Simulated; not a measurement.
**CaS (Oldhamite): converging an optical spectrum**

Which mesh, basis and number of bands does the spectrum of CaS (Oldhamite) need?

Program: an electronic-structure code. Level of theory: DFT, PBE, plane-wave PAW, default files, scalar-relativistic, independent-particle optical response without local fields. Results are calculated unless marked as measured.

The database entry behind the starting cell differs from later determinations by our own check (0.1 to 0.3 % short, probably kX units), so it need not match the best structure at ambient conditions.

## 1. Set-up

Symmetry: Fm-3m, No. 225, cubic system. Conventional cell: a = 5.686 Å, b = 5.686 Å, c = 5.686 Å, α = 90.00°, β = 90.00°, γ = 90.00°. Nearest to Ca lie 6 S at 2.84 Å. Nearest to S lie 6 Ca at 2.84 Å. Farther neighbours and most contacts between anions are not listed.

## 2. Ground state and bands

First the ground state: is it a metal or has it a gap?

input.yaml

```yaml
crystal:
  lattice:
    - [0.0, 2.843, 2.843]
    - [2.843, 0.0, 2.843]
    - [2.843, 2.843, 0.0]
  atoms:
    - { symbol: Ca, position: [0.0, 0.0, 0.0] }
    - { symbol: S, position: [0.5, 0.5, 0.5] }
kpoints:
  mp_grid: { grid: [7, 7, 7] }
  band_path:
    path:
      - [[0.0, 0.0, 0.0], [0.5, 0.0, 0.5], [0.5, 0.25, 0.75], [0.375, 0.375, 0.75], [0.0, 0.0, 0.0], [0.5, 0.5, 0.5], [0.625, 0.25, 0.625], [0.5, 0.25, 0.75], [0.5, 0.5, 0.5], [0.375, 0.375, 0.75]]
      - [[0.625, 0.25, 0.625], [0.5, 0.0, 0.5]]
    npoints: 5
scf:
  occupations: { method: fermi_dirac, width: 0.05 }
  n_extra_bands: 6
hamiltonian:
  xc: pbe
  pseudopotentials: { kind: paw }
output:
  forces: true
  stress: true
  populations: true
  write_bands: true
```

Launch:

```console
dft run input.yaml --threads 4 --pin off --max-ram 8192MiB --backend cpu --events-out ev --progress --plain --runs-dir out
```

Log:

```text
[...]
Crystal: 2 atoms, lattice volume = 45.958 Å³
Basis set: ecut = 420 eV, 893 PW (Γ), exchange–correlation on 54×54×54 points (8 copies of the dense FFT grid, shifted against one another)
Bands: 14, of which v1, the nominal top of the filled ones, is band 8 counted from 1 (7 counted from 0)
[...]
Space group: Fm-3m (ITA 225), of the structure as read, at distance tolerance 3.6e-5 Å
k-points: 20 of 343
[...]
preconditioner: auto → none  [insulator: Δε(μ)=2.412 eV  Ē_g=16.912 eV  σ=0.050 eV  W_gap=1.00  n_scr=14 (ndim 8)  ℏωp=20.5 eV  f_vac=0.000  D(μ)=0.00/eV (n_scr^D=0)  ε∞_Penn≈2.5]
[...]
SCF 1 converged in 7 iterations: F = -2723.260436 eV  dr2 = 5.38e-9
[...]
SCF converged after 7 iterations
Free energy (F): -2723.260436 eV
[...]
Fermi energy:    7.210772 eV
[...]
```

It took 1 s on 4 threads of Arm Neoverse V1, shared host; peak memory 0.23 GiB; 2.2 s of CPU time.

There is a gap, 2.35 eV on the path, so no carriers' term is needed. The cell is left with a pressure of 0.8 GPa, as it stands unrelaxed at this level.

## 3. Spectrum

The spectrum is a sum over vertical transitions between filled and empty bands at the fixed density, so many empty bands are needed.

input.yaml, the sections that differ from step 2:

```yaml
kpoints:
  mp_grid: { grid: [7, 7, 7] }
scf:
  occupations: { method: fixed }
output:
  optics:
    e_range: [0, 15]
    de: 0.05
    sigma: 0.15
    nscf_kmesh: { grid: [10, 10, 10] }
    bands: { spectra_wanted_up_to: 15 }
# crystal, hamiltonian: as in step 2
```

Log:

```text
[...]
Crystal: 2 atoms, lattice volume = 45.958 Å³
Basis set: ecut = 420 eV, 893 PW (Γ)
Bands: 12, of which v1, the nominal top of the filled ones, is band 8 counted from 1 (7 counted from 0)
[...]
k-points: 20 of 343
[...]
SCF 1 converged in 9 iterations: F = -2723.260443 eV  dr2 = 9.71e-12
[...]
SCF converged after 9 iterations
Free energy (F): -2723.260443 eV
[...]
Fermi energy:    6.018164 eV
[...]
(head of the table of spectra)
# eps_inf(xx yy zz) = 5.461108 5.461108 5.461108
# eps_inf_bands = all
# eps_inf_summed_bands(xx yy zz) = 5.446302 5.446302 5.446302
# eps_inf_completed(xx yy zz) = 5.461108 5.461108 5.461108
# k_sum = mesh_cells
# eps2_relative_error = 0.0007
# eps_inf_relative_error = 0.0038
# f_sum_n_eff(xx yy zz) = 11.996441 11.996441 11.996441 of n_electrons = 16.000000
# f_sum_n_eff_momentum_only(xx yy zz) = 13.043577 13.043577 13.043577
# n_bands = 26
# n_bands_set_by = photon_energy
# valid_up_to_ev = 21.664863
# evaluated_top_ev = 65.550000
# all_electron_strengths = true
# band_completion = completed
# lanczos_steps = 7
# wanted_up_to_ev = 15.000000
# change_inside_cells = 0.0001 (estimated)
```

Elapsed: 5.1 s, on 4 threads; peak memory 0.5 GiB.

The Im ε, any direction by photon energy; read off at these points:

```csv
photon energy (eV),"Im ε, any direction"
2.50,0
3.00,0.0683
3.50,2.90
4.00,4.39
4.50,5.65
5.00,6.55
5.50,6.99
6.00,7.59
6.25,8.14
6.50,7.30
7.00,7.28
7.50,7.10
8.00,5.82
8.50,3.68
9.00,3.31
9.50,1.78
10.00,1.35
10.50,1.67
11.00,1.61
11.50,2.32
12.00,2.38
12.50,1.54
13.00,0.953
13.50,0.954
14.00,0.872
14.50,0.838
15.00,0.460
```

The most distinct maxima of the Im ε, any direction lie at 6.25 and 11.95 eV, the highest at 6.25 eV. 

## 4. K-mesh of the sum at mesh points

A plain sum over mesh points converges slowly, because sharp features of the joint density of states are sampled at few places.

Edit input.yaml of step 3 so:

```diff
@@ -20,3 +20,4 @@
     sigma: 0.15
-    nscf_kmesh: { grid: [10, 10, 10] }
+    nscf_kmesh: { grid: [4, 4, 4] }
+    kdotp_interpolation: "off"
     bands: { spectra_wanted_up_to: 15 }
```

The other runs of the series differ from it in this setting alone.

```csv
k-mesh of the sum at mesh points,"electronic dielectric constant ε∞, mean over x, y and z (by symmetry where fewer were run)",against the last (%),curve against the last (%),time,memory (GiB)
4×4×4,5.884,+7.73,62.9,1.7 s,0.21
6×6×6,5.524,+1.14,32.4,1.4 s,0.21
7×7×7,5.486,+0.44,20.4,1.6 s,0.22
10×10×10,5.463,+0.03,13.2,2.2 s,0.26
13×13×13,5.462,+0.00,10.3,3.1 s,0.31
18×18×18,5.461,+0.00,0.0,5.8 s,0.43
```

The curve's departure is the area between Im ε of a run and of the last, over the area under the last, as far as both reach. Times are for 4 threads of Arm Neoverse V1, shared host.

The Im ε has structure finer than the step of the table below, so its rows give means over 0.5 eV, whole bins alone (the curve runs from 0 to 15 eV). Peaks (eV: height): 4×4×4 3.65: 9.74, 4.85: 21.7, 5.70: 17.5, 6.40: 9.16, 6.95: 12.6, 7.80: 12.5, 8.25: 10.4; 10×10×10 4.25: 5.78, 5.55: 8.53, 6.15: 9.99, 6.90: 8.24, 7.60: 7.44, 8.80: 4.12, 11.30: 2.59; 18×18×18 6.30: 8.79, 11.40: 2.43.

The runs together. Im ε against photon energy; means over each step:

```csv
photon energy (eV),4×4×4,10×10×10,18×18×18
2.5,2.6e-4,1.8e-5,0
3.0,3.03,0.436,0.294
3.5,5.21,2.62,2.78
4.0,3.34,4.69,4.52
4.5,4.19,5.44,5.65
5.0,11.2,6.62,6.41
5.5,6.91,7.13,6.94
6.0,4.13,7.67,7.66
6.5,5.96,6.77,7.44
7.0,8.01,7.82,7.12
7.5,5.82,6.57,7.02
8.0,8.39,6.13,5.77
8.5,4.87,3.40,3.81
9.0,2.45,3.28,3.20
9.5,0.337,2.03,1.81
10.0,2.73,1.08,1.35
10.5,0.795,1.95,1.66
11.0,0.708,1.53,1.74
11.5,2.03,2.37,2.33
12.0,4.64,2.26,2.31
12.5,1.73,1.60,1.53
13.0,0.550,0.945,0.966
13.5,0.706,0.916,0.941
14.0,0.415,0.880,0.886
14.5,0.561,0.813,0.796
```

From 7×7×7 on, the result stays within 1 % of the last run, at 27 % of its time. The curve still moves by 10 % between the last two runs.

## 5. K-mesh with k·p interpolation

Interpolation inside the mesh's cells should converge on much coarser meshes.

Edit input.yaml of step 4 so:

```diff
@@ -21,3 +21,2 @@
     nscf_kmesh: { grid: [4, 4, 4] }
-    kdotp_interpolation: "off"
     bands: { spectra_wanted_up_to: 15 }
```

The other runs of the series differ from it in this setting alone.

```csv
k-mesh with k·p interpolation,"electronic dielectric constant ε∞, mean over x, y and z (by symmetry where fewer were run)",against the last (%),main peak (eV),curve against the last (%),time,memory (GiB)
4×4×4,5.46,-0.02,6.24,0.3,1.6 s,0.38
6×6×6,5.461,-0.01,6.24,0.1,2.3 s,0.38
8×8×8,5.461,-0.01,6.24,0.1,3.5 s,0.44
10×10×10,5.461,-0.00,6.24,0.1,5.1 s,0.5
14×14×14,5.461,+0.00,6.24,0.0,6.6 s,0.64
```

Times are for 4 threads of Arm Neoverse V1, shared host.

The runs together. The Im ε by photon energy; read off at these points:

```csv
photon energy (eV),4×4×4,8×8×8,14×14×14
2.50,0,0,0
3.00,0.0669,0.0681,0.0677
3.50,2.91,2.90,2.90
4.00,4.37,4.39,4.39
4.50,5.63,5.64,5.65
5.00,6.54,6.55,6.55
5.50,6.96,6.99,6.99
6.00,7.53,7.59,7.58
6.25,8.16,8.14,8.14
6.50,7.28,7.29,7.29
7.00,7.26,7.28,7.29
7.50,7.09,7.11,7.10
8.00,5.84,5.82,5.83
8.50,3.68,3.68,3.68
9.00,3.32,3.31,3.31
9.50,1.78,1.78,1.78
10.00,1.33,1.34,1.34
10.50,1.67,1.67,1.67
11.00,1.64,1.60,1.61
11.50,2.31,2.32,2.32
12.00,2.38,2.38,2.38
12.50,1.54,1.54,1.54
13.00,0.942,0.952,0.952
13.50,0.951,0.953,0.953
14.00,0.868,0.871,0.870
14.50,0.836,0.838,0.838
15.00,0.462,0.460,0.461
```

Even the cheapest run, 4×4×4, lies within 1 % of the last. The whole curve is within 5 % from 4×4×4 on.

## 6. Number of bands

Each empty band adds transitions at higher energy and a little to the static response.

Edit input.yaml of step 5 so:

```diff
@@ -20,3 +20,3 @@
     sigma: 0.15
-    nscf_kmesh: { grid: [4, 4, 4] }
-    bands: { spectra_wanted_up_to: 15 }
+    nscf_kmesh: { grid: [10, 10, 10] }
+    bands: { spectra_wanted_up_to: 6 }
```

The other runs of the series differ from it in this setting alone.

```csv
number of bands,ε∞ from the summed bands alone,against the last (%),time,memory (GiB)
15 bands,5.127,-6.01,3.8 s,0.41
20 bands,5.432,-0.43,4.4 s,0.44
26 bands,5.446,-0.16,5.1 s,0.5
35 bands,5.45,-0.08,6 s,0.55
60 bands,5.455,+0.00,8.9 s,0.65
```

Times are for 4 threads of Arm Neoverse V1, shared host.

The runs together. Im ε, 15 bands = 26 bands = 60 bands against photon energy; read off at these points:

photon energy (eV), Im ε, 15 bands = 26 bands = 60 bands and a bar:
```
     2.75       0.00 
     3.00       0.07 
     3.25       1.42 #####
     3.50       2.90 ###########
     3.75       3.68 ##############
     4.00       4.39 ################
     4.25       5.38 ####################
     4.50       5.64 #####################
     4.75       5.94 ######################
     5.00       6.55 ########################
     5.25       6.82 #########################
     5.50       6.99 ##########################
     5.75       7.18 ##########################
     6.00       7.59 ############################
     6.25       8.14 ##############################
     6.50       7.30 ###########################
```

From 20 bands on, the result stays within 1 % of the last run, at 49 % of its time. With the program's estimate for the higher bands added, the runs give 5.461 to 5.461, so the estimate removes most of this error.

## 7. Basis size

The basis has to describe filled and empty states alike.

Edit input.yaml of step 6 so:

```diff
@@ -15,2 +15,4 @@
   pseudopotentials: { kind: paw }
+basis:
+  ecutwfc: 230.0
 output:
@@ -21,2 +23,2 @@
     nscf_kmesh: { grid: [10, 10, 10] }
-    bands: { spectra_wanted_up_to: 6 }
+    bands: { spectra_wanted_up_to: 15 }
```

The other runs of the series differ from it in this setting alone.

```csv
basis size,"electronic dielectric constant ε∞, mean over x, y and z (by symmetry where fewer were run)",against the last (%),main peak (eV),curve against the last (%),time,memory (GiB)
230 eV,5.372,-1.64,6.26,4.9,3.7 s,0.47
290 eV,5.449,-0.22,6.24,0.7,4.1 s,0.48
360 eV,5.46,-0.01,6.24,0.0,4.7 s,0.49
420 eV,5.461,-0.00,6.24,0.0,5.1 s,0.5
520 eV,5.461,-0.00,6.24,0.0,6.2 s,0.53
670 eV,5.461,+0.00,6.24,0.0,7.6 s,0.56
```

Times are for 4 threads of Arm Neoverse V1, shared host.

From 290 eV on, the result stays within 1 % of the last run, at 54 % of its time. The whole curve is within 5 % from 230 eV on.

## 8. K-mesh of the static perturbation run

This series holds local fields and the functional's kernel, unlike the sums above. Perturbation theory needs no empty bands, but the field response converges with the mesh more slowly than the energy.

input.yaml, the sections that differ from step 7:

```yaml
kpoints:
  mp_grid: { grid: [4, 4, 4] }
dielectric:
  field_mesh: kpoints
# crystal, scf, hamiltonian: as in step 7
# basis: removed
# output: removed
```

The other runs of the series differ from it in this setting alone.

```csv
k-mesh of the static perturbation run,"electronic dielectric constant ε∞, mean over x, y and z (by symmetry where fewer were run)",against the last (%),time,memory (GiB)
4×4×4,4.849,-3.28,0.87 s,0.27
5×5×5,4.944,-1.40,1.1 s,0.27
7×7×7,5.003,-0.21,1.9 s,0.29
9×9×9,5.014,+0.00,3.3 s,0.35
```

Times are for 4 threads of Arm Neoverse V1, shared host.

From 7×7×7 on, the result stays within 1 % of the last run, at 58 % of its time.

## 9. Results

```yaml
k_mesh_of_the_sum_at_mesh_points: 7×7×7 (5.486, 1.6 s)
k_mesh_with_k_p_interpolation: 4×4×4 (5.460, 1.6 s)
number_of_bands: 20 bands (5.432, 4.4 s)
basis_size: 290 eV (5.449, 4.1 s)
k_mesh_of_the_static_perturbation_run: 7×7×7 (5.003, 1.9 s)
```

What this shows: Settings that hold the static response within 1 %: k-mesh of the sum at mesh points: 7×7×7; number of bands (summed bands alone): 20 bands; k-mesh of the static perturbation run: 7×7×7; basis size: 290 eV; k-mesh with k·p interpolation: 4×4×4. The static response is most sensitive to the k-mesh of the sum at mesh points, where the cheapest run is off by 7.7 %. For the whole curve within 5 %: k-mesh with k·p interpolation: 4×4×4; basis size: 230 eV. Converging each setting alone doesn't prove that they hold together. Convergence concerns the numerics only. In the base spectrum excitons and phonon-assisted transitions are missing, and so are local fields; PBE gaps are as a rule too small, which pulls the onset down and ε∞ up. In the base run ε includes the program's bounded estimate of what the bands above those summed add.

[Logs are printed without paths, hosts, clocks, repeated set-up lines and the standing remarks that a program may print on its own settings, such as how far it seeks lower states.]

[Hosts, paths, dates, database ids (printed as entryN), source tags and the programs' standing remarks are cut or masked in the printed files.]
